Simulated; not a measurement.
# KVF3, mode at Γ of 13.4i cm⁻¹, pattern of space group no. 148: energy from the parent against largest atomic shift, fitted and tested on a withheld row

System: KVF3, mode at Γ of 13.4i cm⁻¹, pattern of space group no. 148, 2 K, 2 V and 6 F in the cell. Cell as run: a = 5.785, b = 5.785, c = 5.785 Å, angles 90.0, 60.0, 60.0°, 10 atoms. From the study “KVF3 (Pm-3m): following an unstable mode”.

Method: DFT PBEsol, scalar-relativistic, plane waves, PAW; PAW set soft_1. Settings shared by all rows: cutoff 420 eV, 8×8×8 k-mesh, Gaussian occupations, smearing width 0.02 eV.

Results; the value marked ? is withheld:

| largest atomic shift (Å) | energy from the parent (meV/atom) |
| --- | --- |
| 0 | 0.000 |
| 0.04 | -0.004 |
| 0.08 | 0.013 |
| 0.14 | ? |
| 0.22 | 1.961 |
| 0.32 | 9.246 |

Fit the rows given and predict the energy from the parent at largest atomic shift = 0.14 Å.

**Law.** Measured from the parent, where it is zero, the energy is expanded in even powers of the amplitude, as for a mode whose two signs are alike. In symbols, E = c2 u² + c4 u⁴ + c6 u⁶, with energy from the parent in meV/atom.

**Fit.** Least squares on 4 rows gives c2 = -3.8276, c4 = 913.562 and c6 = 54.528.

| largest atomic shift (Å) | computed | fit | computed − fit |
| --- | --- | --- | --- |
| 0.04 | -0.004 | -0.0038 | -0.0002 |
| 0.08 | 0.013 | 0.0129 | 0.0001 |
| 0.22 | 1.961 | 1.9610 | 0.0000 |
| 0.32 | 9.246 | 9.2460 | 0.0000 |

The quadratic term is negative, so the parent is unstable along this mode; the fit's minimum lies at u = 0.0458 Å, 0.00401 meV/atom down.

**Prediction.** At largest atomic shift = 0.14 Å the law predicts 0.2763 meV/atom. The computed value is 0.276 meV/atom, within one unit of its last digit of the prediction. The row lies between fitted rows, so this is an interpolation.

Measured cost of this study's runs, whether or not they are used above (PBEsol, spin-polarised, KVF3, cutoff 420 eV), all on 4 threads of Arm Neoverse V1, shared host:

| run | atoms | k-mesh | runs | wall time |
| --- | --- | --- | --- | --- |
| SCF | 5 | 8×8×8 | 1 | 3.5 s |
| SCF | 10 | 8×8×8 | 14 | 8 to 40 s each |
| SCF | 10 | 8×8×4 | 1 | 13 s |
| SCF | 10 | 4×4×4 | 1 | 2.5 s |
| cell relaxation | 10 | 8×8×8 | 2 | 14 to 35 s each |
| DFPT phonons | 10 | 8×8×8 | 1 | 28 min |

[Hosts, paths, dates, database ids (printed as entryN), source tags and the programs' standing remarks are cut or masked in the printed files.]
